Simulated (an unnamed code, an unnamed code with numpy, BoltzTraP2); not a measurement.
# CdCl2: |S| of electrons against n = N_ionised, fitted and tested on a withheld row

System: CdCl2, 1 Cd and 2 Cl in the cell. Cell as run: a = 3.986, b = 3.986, c = 5.658 Å, angles 90.0, 90.0, 90.0°, 3 atoms. From the study “What limits the mobility in CdCl2”.

Method: DFT PBEsol, scalar-relativistic, plane waves, PAW (unnamed code). Settings shared by all rows: cutoff 420 eV. The relaxation-time mobilities include in-scattering, computed again from the inputs after a first pass without it. The continuum model cannot tell whether a carrier traps itself on a few atoms, as holes do in many halides and oxides. Two models stand side by side: the polaron model dresses the carrier and counts polar modes alone, while the relaxation-time model keeps the bare mass and adds acoustic and impurity scattering, so their mobilities need not agree. Hellwarth's formula also reads low where kT is well under the phonon energy, by about 3kT/2ħω. These are closed-form models on parabolic, isotropic bands, good for trends.

Parabolic valleys; elastic rates added, polar scattering with in-scattering (Rode's ladder).

The table, with one value held back:

```tsv
n = N_ionised (cm⁻³)	|S| of electrons (μV/K)
1.000e15	960
1.000e16	?
1.000e17	567
1.000e18	378
1.000e19	200
1.000e20	66
```

**Question.** Choose a law, fit it, and give the withheld |S| of electrons (n = N_ionised = 1.000e16 cm⁻³).

**Law.** For a non-degenerate semiconductor the Seebeck coefficient moves by (k/e) ln 10 = 198 μV/K for each decade of carriers, a straight line in log10 n. Only rows with |S| over 200 μV/K (a picked bound, near the onset of degeneracy) and past any maximum of |S| are used. In symbols, S = c0 + c1 log10 n, with |S| of electrons in μV/K.

**Fit.** Least squares on 3 rows: the means are 16.6667 for log10 n and 635 for the value; the sums about the means are Sxx = 4.66667 and Sxy = -907. So c1 = Sxy/Sxx = -194.36 and c0 = 635 − c1 × 16.6667 = 3874.29.

```tsv
n = N_ionised (cm⁻³)	log10 n	computed	fit	computed − fit
1.000e15	15	960	958.9	1.1
1.000e17	17	567	570.2	-3.2
1.000e18	18	378	375.8	2.2
```

The slope is -194 μV/K a decade, 98 % of the non-degenerate 198.

**Prediction.** At n = N_ionised = 1.000e16 cm⁻³, log10 n = 16, so the law predicts 764.5 μV/K. The computed value is 762 μV/K, 2.5 below the prediction (0.3 % of it). The row lies between fitted rows, so this is an interpolation.

Measured cost of this study's runs, whether or not they are used above (PBEsol, CdCl2, 3 atoms), all on 2 threads of Intel Xeon Platinum 8259CL at 2.50GHz (Skylake/Cascade Lake), shared host:

| program | run | k-mesh | cutoff | dense mesh | runs | wall time |
| --- | --- | --- | --- | --- | --- | --- |
| unnamed code | SCF | 4×4×4 | 420 eV | – | 1 | 2.5 s |
| unnamed code | cell relaxation | 6×6×6 | 420 eV | – | 2 | 40 to 80 s each |
| unnamed code | SCF, dense-mesh levels and bands, from a saved state | 6×6×6 | 420 eV | 10×10×6 | 1 | 26 s |
| unnamed code | SCF and states at listed k-points, from a saved state | 6×6×6 | 420 eV | – | 1 | 14 s |
| BoltzTraP2 | BoltzTraP2 interpolation and integration | – | – | 10×10×6 | 1 | 6.5 s |
| unnamed code | relaxation of atoms and states at listed k-points | 6×6×4 | 420 eV | – | 8 | 17 to 26 s each |
| unnamed code | SCF | 6×6×4 | 420 eV | – | 2 | 6.1 to 11 s each |
| unnamed code | DFPT phonons | 6×6×6 | 420 eV | – | 1 | 2.7 min |

[Launcher and loader lines and one remark on files are left out of these logs.]

[Logs are printed without paths, hosts, clocks, repeated set-up lines and the standing remarks that a program may print on its own settings, such as how far it seeks lower states.]

[Hosts, paths, dates, database ids (printed as entryN), source tags and the programs' standing remarks are cut or masked in the printed files.]
